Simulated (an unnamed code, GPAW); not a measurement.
# How LiZnF3 (model structure) absorbs and reflects light

Aim: the dielectric function of LiZnF3 (model structure), and the optical constants that follow from it. The cell was made here by substitution or stacking, whether or not such a phase is known. It was built so: All Mg replaced by Zn and Na replaced by Li in the Pm-3m structure of NaMgF3. The cell is first relaxed with the unnamed code.

Program: GPAW 26.7.0. Level of theory: DFT, revPBE, plane-wave PAW (GPAW data sets), scalar-relativistic, RPA, optical limit. Results are calculated unless marked as measured.

**1. Starting point**

Symmetry: Pm-3m, No. 221, cubic system. The conventional cell has a = 3.527 Å, b = 3.527 Å, c = 3.527 Å, α = 90.00°, β = 90.00°, γ = 90.00°. Zn has 6 F at 1.76 Å nearest. F has 2 Zn at 1.76 Å nearest. Nearest to Li lie 12 F at 2.49 Å. All Mg replaced by Zn and Na replaced by Li in the Pm-3m structure of NaMgF3. Farther neighbours and most contacts between anions are not listed.

**2. Relaxation**

The structure was built or cut out here, so it is relaxed before any spectrum is computed.

This step: DFT, revPBE, plane-wave PAW, default files, scalar-relativistic, relaxation (unnamed code).

Input file input.yaml:

```yaml
crystal:
  lattice:
    - [3.52682636, 0.0, 0.0]
    - [0.0, 3.52682636, 0.0]
    - [0.0, 0.0, 3.52682636]
  atoms:
    - { symbol: Zn, position: [0.5, 0.5, 0.5] }
    - { symbol: F, position: [0.0, 0.5, 0.5] }
    - { symbol: F, position: [0.5, 0.0, 0.5] }
    - { symbol: F, position: [0.5, 0.5, 0.0] }
    - { symbol: Li, position: [0.0, 0.0, 0.0] }
kpoints:
  mp_grid: { grid: [6, 6, 6] }
scf:
  occupations: { method: fermi_dirac, width: 0.05 }
hamiltonian:
  xc: revpbe
output:
  forces: true
  stress: true
relax:
  f_tol: 0.02
  max_steps: 50
  cell: {}
```

Run with:

```bash
$ dft run input.yaml --threads 1 --pin off --max-ram 4096MiB --backend cpu --events-out ev --progress --plain --runs-dir out
```

Numbers of over 12 decimals in the logs are rounded to 6 here.

Output:

```text
Engine: dft, aarch64-unknown-linux-gnu
Pseudopotentials: kind: paw
Pseudopotential: Zn, paw, valence charge 12, recommended cutoff 420 eV (normal), Zn.paw
Pseudopotential: F, paw, valence charge 7, recommended cutoff 420 eV (normal), F.paw
Pseudopotential: Li, paw, valence charge 3, recommended cutoff 420 eV (normal), Li.paw
Functional definition: revPBE
  parameter kappa = 1.245
  parameter beta = 0.066725
  exchange = pbe_x(kappa = kappa, mu = beta*pi^2/3)
  correlation = pbe_c(beta = beta)
Crystal: 5 atoms, lattice volume = 43.868 Å³
Basis set: ecut = 420 eV, 847 PW (Γ), exchange–correlation on 48×48×48 points (8 copies of the dense FFT grid, shifted against one another)
Bands: 23, of which v1, the nominal top of the filled ones, is band 18 counted from 1 (17 counted from 0)
Symmetry: 48 space group operations
Space group: Pm-3m (ITA 221), of the structure as read, at distance tolerance 3.5e-5 Å
k-points: 20 of 216
Non-local potential: Zn, projectors of the file, l = 0: 2, l = 1: 2, l = 2: 3, l = 3: 1
Non-local potential: F, projectors of the file, l = 0: 2, l = 1: 2, l = 2: 1
Non-local potential: Li, projectors of the file, l = 0: 3, l = 1: 2, l = 2: 1
PAW form: soft (Blöchl's): semilocal exchange-correlation on the pseudo side does not see the compensation charge
PAW frozen core: Zn, regenerated for the run's functional, and the local potential with it (the file was generated under x = pbe(κ = 0.804, μ = 0.219515), c = pbe(β = 0.066725))
PAW frozen core: F, regenerated for the run's functional, and the local potential with it (the file was generated under x = pbe(κ = 0.804, μ = 0.219515), c = pbe(β = 0.066725))
PAW one-centre angular grid: Zn, 590 points (default); XC on 64 Gauss nodes
PAW one-centre angular grid: F, 110 points (default); XC on 64 Gauss nodes
PAW one-centre angular grid: Li, 110 points (default); XC on 64 Gauss nodes
Initial density: superposition of atomic densities (neutral atoms: chi_scale 0, normalization atom), corrected by the library's trained network
Initial wavefunctions: pseudopotential atomic-orbital guess
Functional: x = revpbe(κ = 1.245, μ = 0.219515), c = pbe(β = 0.066725)
SCF iter   1: F=—  HF=-5957.207475 eV  |F-HF|=—  |Δ(HF+E_count)|=         —  Δρ=9.11e-3  dr2=2.31e-2  ethr=1.77e-3  ⟨swp⟩=5.7  Hψ=2277  notcnv=0
preconditioner: auto → Resta (q_TF=auto, 2.640 Å⁻¹)  ε∞=4.3  [insulator: Δε(μ)=3.057 eV  Ē_g=17.992 eV  σ=0.050 eV  W_gap=1.00  n_scr=18 (ndim 8)  ℏωp=32.7 eV  f_vac=0.094  D(μ)=0.00/eV (n_scr^D=0)  ε∞_Penn≈4.3]
SCF iter   2: F=—  HF=-5957.200191 eV  |F-HF|=—  |Δ(HF+E_count)|=   7.28e-3  Δρ=2.34e-3  dr2=1.86e-3  ethr=6.43e-5  ⟨swp⟩=2.0  Hψ=963  notcnv=0  defer=19
SCF iter   3: F=—  HF=-5957.199975 eV  |F-HF|=—  |Δ(HF+E_count)|=   2.16e-4  Δρ=1.74e-3  dr2=9.38e-4  ethr=5.15e-6  ⟨swp⟩=2.4  Hψ=629  notcnv=0  defer=19
SCF iter   4: F=—  HF=-5957.199910 eV  |F-HF|=—  |Δ(HF+E_count)|=   6.52e-5  Δρ=4.72e-4  dr2=1.49e-4  ethr=2.61e-6  ⟨swp⟩=2.2  Hψ=606  notcnv=0  defer=19
SCF iter   5: F=—  HF=-5957.199887 eV  |F-HF|=—  |Δ(HF+E_count)|=   2.25e-5  Δρ=1.93e-4  dr2=2.49e-5  ethr=4.15e-7  ⟨swp⟩=2.0  Hψ=667  notcnv=0  defer=19
SCF iter   6: F=—  HF=-5957.198233 eV  |F-HF|=—  |Δ(HF+E_count)|=   1.65e-3  Δρ=1.11e-4  dr2=2.35e-6  ethr=6.92e-8  ⟨swp⟩=2.0  Hψ=800  notcnv=0  defer=19
SCF iter   7: F=—  HF=-5957.198233 eV  |F-HF|=—  |Δ(HF+E_count)|=   1.34e-7  Δρ=2.66e-5  dr2=1.16e-7  ethr=6.53e-9  ⟨swp⟩=2.7  Hψ=887  notcnv=0  defer=19
SCF iter   8: F=-5957.198233 eV  HF=-5957.198233 eV  |F-HF|=4.79e-9  |Δ(HF+E_count)|=   4.76e-8  Δρ=4.12e-6  dr2=5.27e-9  ethr=2.78e-10  ⟨swp⟩=4.0  Hψ=1507  notcnv=0
SCF 1 converged in 8 iterations: F = -5957.198233 eV  dr2 = 5.27e-9
  greatest PAW one-centre occupation: 0.999 electrons in one spin orbital (limit 2), on the Li atom at site 4 (counted from 0), in its partial waves of l = 0
relax step   1: F+E_penalty+E_count = -5957.19823319 eV  Δ(F+E_penalty+E_count) = +0.000e0 eV  max|allowed force component| = 1.392e-28 eV/Å  Δτ_max = 0.0000 Å  P = +76.760 GPa  Ω = 43.868 Å³  (8 SCF iters, dr2 threshold 1.00e-7 eV, accepted)
Crystal: 5 atoms, lattice volume = 50.440 Å³
Basis set: ecut = 420 eV, 1021 PW (Γ), exchange–correlation on 48×48×48 points (8 copies of the dense FFT grid, shifted against one another)
Initial density: handed on by an earlier stage of this run
Initial wavefunctions: those handed on with the density
iter 1 solved again at ethr=7.75e-4 eV; its pass at ethr=3.10e-3 eV (dr2=2.79e-1 eV) is discarded
SCF iter   1: F=—  HF=-5959.512924 eV  |F-HF|=—  |Δ(HF+E_count)|=         —  Δρ=2.75e-2  dr2=2.78e-1  ethr=7.75e-4  ⟨swp⟩=1.0  Hψ=2794  notcnv=0
preconditioner: auto → Resta (q_TF=auto, 2.579 Å⁻¹)  ε∞=4.5  [insulator: Δε(μ)=2.243 eV  Ē_g=16.335 eV  σ=0.050 eV  W_gap=1.00  n_scr=18 (ndim 8)  ℏωp=30.5 eV  f_vac=0.177  D(μ)=0.00/eV (n_scr^D=0)  ε∞_Penn≈4.5]
SCF iter   2: F=—  HF=-5959.410584 eV  |F-HF|=—  |Δ(HF+E_count)|=   1.02e-1  Δρ=7.03e-3  dr2=2.37e-2  ethr=7.72e-4  ⟨swp⟩=2.1  Hψ=816  notcnv=0
SCF iter   3: F=—  HF=-5959.396142 eV  |F-HF|=—  |Δ(HF+E_count)|=   1.44e-2  Δρ=4.56e-3  dr2=1.51e-2  ethr=6.58e-5  ⟨swp⟩=2.0  Hψ=910  notcnv=0  defer=14
SCF iter   4: F=—  HF=-5959.390752 eV  |F-HF|=—  |Δ(HF+E_count)|=   5.39e-3  Δρ=1.64e-3  dr2=1.24e-3  ethr=4.19e-5  ⟨swp⟩=2.0  Hψ=800  notcnv=0  defer=17
SCF iter   5: F=—  HF=-5959.391004 eV  |F-HF|=—  |Δ(HF+E_count)|=   2.53e-4  Δρ=7.56e-4  dr2=2.01e-4  ethr=3.45e-6  ⟨swp⟩=2.0  Hψ=877  notcnv=0  defer=20
SCF iter   6: F=—  HF=-5959.391150 eV  |F-HF|=—  |Δ(HF+E_count)|=   1.46e-4  Δρ=1.35e-4  dr2=1.33e-5  ethr=5.60e-7  ⟨swp⟩=2.0  Hψ=781  notcnv=0  defer=20
SCF iter   7: F=—  HF=-5959.391162 eV  |F-HF|=—  |Δ(HF+E_count)|=   1.22e-5  Δρ=4.89e-5  dr2=1.40e-6  ethr=3.69e-8  ⟨swp⟩=2.0  Hψ=720  notcnv=0  defer=20
SCF iter   8: F=-5959.391163 eV  HF=-5959.391163 eV  |F-HF|=4.13e-8  |Δ(HF+E_count)|=   3.84e-7  Δρ=1.01e-5  dr2=4.51e-8  ethr=1.39e-9  ⟨swp⟩=4.8  Hψ=1759  notcnv=0
SCF 2 converged in 8 iterations: F = -5959.391163 eV  dr2 = 4.51e-8
relax step   2: F+E_penalty+E_count = -5959.39116264 eV  Δ(F+E_penalty+E_count) = -2.193e0 eV  max|allowed force component| = 7.484e-30 eV/Å  Δτ_max = 0.0000 Å  P = +35.394 GPa  Ω = 50.440 Å³  energy of the carried Pulay correction = -3.116e-2 eV  (8 SCF iters, dr2 threshold 5.00e-7 eV, accepted)
Crystal: 5 atoms, lattice volume = 57.822 Å³
Basis set: ecut = 420 eV, 1141 PW (Γ), exchange–correlation on 48×48×48 points (8 copies of the dense FFT grid, shifted against one another)
iter 1 solved again at ethr=6.82e-4 eV; its pass at ethr=3.10e-3 eV (dr2=2.45e-1 eV) is discarded
[...]
SCF 3 converged in 8 iterations: F = -5960.286773 eV  dr2 = 4.67e-8
relax step   3: F+E_penalty+E_count = -5960.28677285 eV  Δ(F+E_penalty+E_count) = -8.956e-1 eV  max|allowed force component| = 7.442e-30 eV/Å  Δτ_max = 0.0000 Å  P = +6.759 GPa  Ω = 57.822 Å³  energy of the carried Pulay correction = -6.141e-2 eV  (8 SCF iters, dr2 threshold 5.00e-7 eV, accepted)
[... from here on, the SCF cycles and remarks between the steps are left out ...]
relax step   4: F+E_penalty+E_count = -5960.32474785 eV  Δ(F+E_penalty+E_count) = -3.798e-2 eV  max|allowed force component| = 3.137e-29 eV/Å  Δτ_max = 0.0000 Å  P = +0.406 GPa  Ω = 59.889 Å³  energy of the carried Pulay correction = -6.912e-2 eV  (7 SCF iters, dr2 threshold 5.00e-7 eV, accepted)
relax step   5: F+E_penalty+E_count = -5960.32442169 eV  Δ(F+E_penalty+E_count) = +3.262e-4 eV  max|allowed force component| = 9.348e-30 eV/Å  Δτ_max = 0.0000 Å  P = +0.002 GPa  Ω = 60.025 Å³  energy of the carried Pulay correction = -6.962e-2 eV  (5 SCF iters, dr2 threshold 4.11e-7 eV, accepted)
relax step   6: F+E_penalty+E_count = -5960.79011222 eV  Δ(F+E_penalty+E_count) = -4.657e-1 eV  max|allowed force component| = 1.163e-29 eV/Å  Δτ_max = 0.0000 Å  P = +10.299 GPa  Ω = 60.025 Å³  stress off target by 1.03e1 GPa  SCF on the basis re-selected at this cell (its energy is not comparable with the rows above)  (10 SCF iters)
relax step   7: F+E_penalty+E_count = -5960.93336801 eV  Δ(F+E_penalty+E_count) = -1.433e-1 eV  max|allowed force component| = 6.357e-30 eV/Å  Δτ_max = 0.0000 Å  P = +4.469 GPa  Ω = 63.593 Å³  energy of the carried Pulay correction = -1.813e-2 eV  (7 SCF iters, dr2 threshold 5.00e-7 eV, accepted)
relax step   8: F+E_penalty+E_count = -5960.95673379 eV  Δ(F+E_penalty+E_count) = -2.337e-2 eV  max|allowed force component| = 2.440e-29 eV/Å  Δτ_max = 0.0000 Å  P = +0.588 GPa  Ω = 66.626 Å³  energy of the carried Pulay correction = -4.157e-2 eV  (7 SCF iters, dr2 threshold 5.00e-7 eV, accepted)
relax step   9: F+E_penalty+E_count = -5960.95319517 eV  Δ(F+E_penalty+E_count) = +3.539e-3 eV  max|allowed force component| = 7.144e-30 eV/Å  Δτ_max = 0.0000 Å  P = -0.053 GPa  Ω = 67.111 Å³  energy of the carried Pulay correction = -4.591e-2 eV  (6 SCF iters, dr2 threshold 5.00e-7 eV, accepted)
relax step  10: F+E_penalty+E_count = -5960.95355971 eV  Δ(F+E_penalty+E_count) = -3.645e-4 eV  max|allowed force component| = 7.707e-30 eV/Å  Δτ_max = 0.0000 Å  P = -0.000 GPa  Ω = 67.071 Å³  energy of the carried Pulay correction = -4.556e-2 eV  (5 SCF iters, dr2 threshold 6.94e-9 eV, accepted)
relax step  11: F+E_penalty+E_count = -5961.00615547 eV  Δ(F+E_penalty+E_count) = -5.260e-2 eV  max|allowed force component| = 2.107e-29 eV/Å  Δτ_max = 0.0000 Å  P = +0.478 GPa  Ω = 67.071 Å³  stress off target by 4.78e-1 GPa  SCF on the basis re-selected at this cell (its energy is not comparable with the rows above)  (8 SCF iters)
relax step  12: F+E_penalty+E_count = -5961.00548194 eV  Δ(F+E_penalty+E_count) = +6.735e-4 eV  max|allowed force component| = 8.809e-30 eV/Å  Δτ_max = 0.0000 Å  P = +0.099 GPa  Ω = 67.437 Å³  energy of the carried Pulay correction = -1.330e-3 eV  (5 SCF iters, dr2 threshold 5.00e-7 eV, accepted)
relax step  13: F+E_penalty+E_count = -5961.00518057 eV  Δ(F+E_penalty+E_count) = +3.014e-4 eV  max|allowed force component| = 6.626e-29 eV/Å  Δτ_max = 0.0000 Å  P = +0.009 GPa  Ω = 67.525 Å³  energy of the carried Pulay correction = -1.661e-3 eV  (5 SCF iters, dr2 threshold 2.44e-8 eV, accepted)
iter 1 solved again at ethr=6.37e-8 eV; its pass at ethr=3.10e-3 eV (dr2=2.29e-5 eV) is discarded
SCF iter   1: F=—  HF=-5961.005112 eV  |F-HF|=—  |Δ(HF+E_count)|=         —  Δρ=1.99e-4  dr2=2.40e-6  ethr=6.37e-8  ⟨swp⟩=2.6  Hψ=3173  notcnv=0
preconditioner: auto → Resta (q_TF=auto, 2.457 Å⁻¹)  ε∞=4.2  [insulator: Δε(μ)=3.359 eV  Ē_g=14.835 eV  σ=0.050 eV  W_gap=1.00  n_scr=18 (ndim 8)  ℏωp=26.3 eV  f_vac=0.238  D(μ)=0.00/eV (n_scr^D=0)  ε∞_Penn≈4.2]
SCF iter   2: F=—  HF=-5961.006378 eV  |F-HF|=—  |Δ(HF+E_count)|=   1.27e-3  Δρ=9.89e-5  dr2=7.47e-7  ethr=6.68e-9  ⟨swp⟩=2.0  Hψ=820  notcnv=0
SCF iter   3: F=—  HF=-5961.006622 eV  |F-HF|=—  |Δ(HF+E_count)|=   2.44e-4  Δρ=5.75e-5  dr2=1.70e-7  ethr=2.07e-9  ⟨swp⟩=2.0  Hψ=789  notcnv=0
SCF iter   4: F=—  HF=-5961.006756 eV  |F-HF|=—  |Δ(HF+E_count)|=   1.34e-4  Δρ=3.87e-6  dr2=1.52e-8  ethr=4.71e-10  ⟨swp⟩=2.0  Hψ=820  notcnv=0
SCF iter   5: F=—  HF=-5961.006756 eV  |F-HF|=—  |Δ(HF+E_count)|=   1.14e-7  Δρ=2.66e-6  dr2=7.01e-9  ethr=4.23e-11  ⟨swp⟩=2.6  Hψ=866  notcnv=0
SCF iter   6: F=—  HF=-5961.006756 eV  |F-HF|=—  |Δ(HF+E_count)|=   1.75e-8  Δρ=1.92e-6  dr2=1.84e-9  ethr=1.95e-11  ⟨swp⟩=2.0  Hψ=739  notcnv=0
SCF iter   7: F=—  HF=-5961.006756 eV  |F-HF|=—  |Δ(HF+E_count)|=  2.07e-10  Δρ=4.34e-7  dr2=9.45e-11  ethr=5.10e-12  ⟨swp⟩=2.0  Hψ=737  notcnv=0
SCF iter   8: F=-5961.006756 eV  HF=-5961.006756 eV  |F-HF|=1.01e-10  |Δ(HF+E_count)|=  9.19e-11  Δρ=1.47e-7  dr2=9.91e-12  ethr=1.00e-12  ⟨swp⟩=4.0  Hψ=1567  notcnv=0
SCF 14 converged in 8 iterations: F = -5961.006756 eV  dr2 = 9.91e-12
relax step  14: F+E_penalty+E_count = -5961.00675595 eV  Δ(F+E_penalty+E_count) = -1.575e-3 eV  max|allowed force component| = 4.249e-29 eV/Å  Δτ_max = 0.0000 Å  P = +0.018 GPa  Ω = 67.525 Å³  stress off target by 1.83e-2 GPa  SCF on the basis re-selected at this cell (its energy is not comparable with the rows above)  (8 SCF iters)
basis re-selected at this cell: Δ(F+E_penalty+E_count) = -1.575e-3 eV, ΔP = +0.009 GPa vs the last step (what re-selecting the basis moved, of the pressure what is left beyond the Pulay correction that the steps carried, after the strain that the cell walked since its last selection, with what the two solves' SCF thresholds leave and, on support functions, any second-order correction that the steps lacked; it is no m [...]
SCF converged after 8 iterations
Free energy (F): -5961.006756 eV
Harris-Foulkes:  -5961.006756 eV  (|F-HF|=1.01e-10)
Internal energy: -5961.006756 eV  (E = F + TS)
E sigma→0 (E₀):  -5961.006756 eV
Fermi energy:    3.625414 eV
--- Per-component energies (eV) ---
  E_band       = -231.401004
  E_kinetic    = 770.862156
  E_local      = -4304.910703  (includes V_loc(G=0)·N_el)
  E_nonlocal   = 809.694112
  E_hartree    = 1742.806084
  E_xc         = -386.729808
  E_vxc        = -369.960741  (∫ρ·V_xc dr)
  E_paw        = -2467.516777  (= ΣΔE_a)
  E_vpaw       = -622.703867  (= ΣTr[D̂ρ^β])
  E_aug_tail   = 0.006105  (compensation charges beyond the density's cutoff)
  E_ewald      = -2125.111041
  E_core_change = -0.106884  (= ΣΔE_core)
  E_smearing   = -0.000000  (= −TS)
  E_closure    = -0.000000  (closes the sum)
  Σ components = -5961.006756   (vs F -5961.006756, Δ=0.00e0)
--- Forces (eV/Å), atoms counted from 1 ---
  atom   1  Zn     0.00000000    -0.00000000     0.00000000
  atom   2  F     -0.00000000     0.00000000     0.00000000
  atom   3  F      0.00000000    -0.00000000     0.00000000
  atom   4  F      0.00000000     0.00000000     0.00000000
  atom   5  Li     0.00000000    -0.00000000    -0.00000000
  max |Σ_I F_I| component: 6.10e-29 eV/Å
--- Stress (GPa, compression-positive) ---
        0.018313       0.000000      -0.000000
        0.000000       0.018313      -0.000000
       -0.000000      -0.000000       0.018313
  P = ⅓ Tr σ = 0.0183 GPa (0.183 kbar)
--- Relaxed structure (11 steps of the walk, 11 accepted, 3 SCFs on fresh bases) ---
  F+E_penalty+E_count = -5961.00675595 eV   max|allowed force component| = 4.249e-29 eV/Å   (the final SCF, on the basis selected at the relaxed cell)
  cell:  # Å, volume = 67.5253 Å³
    - [4.072134, 0, 0]
    - [0, 4.072134, 0]
    - [0, 0, 4.072134]
  atoms:
    - { symbol: Zn, position: [0.500000, 0.500000, 0.500000] }
    - { symbol: F, position: [0, 0.500000, 0.500000] }
    - { symbol: F, position: [0.500000, 0, 0.500000] }
    - { symbol: F, position: [0.500000, 0.500000, 0] }
    - { symbol: Li, position: [0, 0, 0] }
```

Wall time 20 s (1 thread of Arm Neoverse V2, shared host); peak memory 0.34 GiB.

Relaxation path:

```csv
step,energy less that of the first step (eV),largest force component (eV/Å),pressure (GPa),volume (Å³)
1,0.0000,0.0000,76.76,43.87
2,-2.1929,0.0000,35.39,50.44
3,-3.0885,0.0000,6.76,57.82
4,-3.1265,0.0000,0.41,59.89
5,-3.1262,0.0000,0.00,60.03
6*,-3.5919,0.0000,10.30,60.03
7,-3.7351,0.0000,4.47,63.59
8,-3.7585,0.0000,0.59,66.63
9,-3.7550,0.0000,-0.05,67.11
10,-3.7553,0.0000,0.00,67.07
11*,-3.8079,0.0000,0.48,67.07
12,-3.8072,0.0000,0.10,67.44
13,-3.8069,0.0000,0.01,67.53
14*,-3.8085,0.0000,0.02,67.53
```

Relaxation steps marked * repeat the geometry before them on a plane-wave basis chosen anew for their cell, so energy and pressure can jump there.

Forces are held to the 48 operations that the run works with; a distortion that breaks them can't arise in this run.

```csv
cell as run,before,after,change
a (Å),3.527,4.072,+15.5 %
b (Å),3.527,4.072,+15.5 %
c (Å),3.527,4.072,+15.5 %
volume (Å³/atom),8.77,13.51,+53.9 %
```

Final coordinates:

```xyz
5
Lattice="4.0721 0.0000 0.0000 0.0000 4.0721 0.0000 0.0000 0.0000 4.0721" Properties=species:S:1:pos:R:3 pbc="T T T"
Zn    2.0361    2.0361    2.0361
F     0.0000    2.0361    2.0361
F     2.0361    0.0000    2.0361
F     2.0361    2.0361    0.0000
Li    0.0000    0.0000    0.0000
```

The relaxation ends with a pressure of 0.02 GPa.

(Part 1 of 2 ends here.)

[Machine, clock and banner lines and Python warnings are left out of the logs.]

[Logs are printed without paths, hosts, clocks, repeated set-up lines and the standing remarks that a program may print on its own settings, such as how far it seeks lower states.]

[Hosts, paths, dates, database ids (printed as entryN), source tags and the programs' standing remarks are cut or masked in the printed files.]
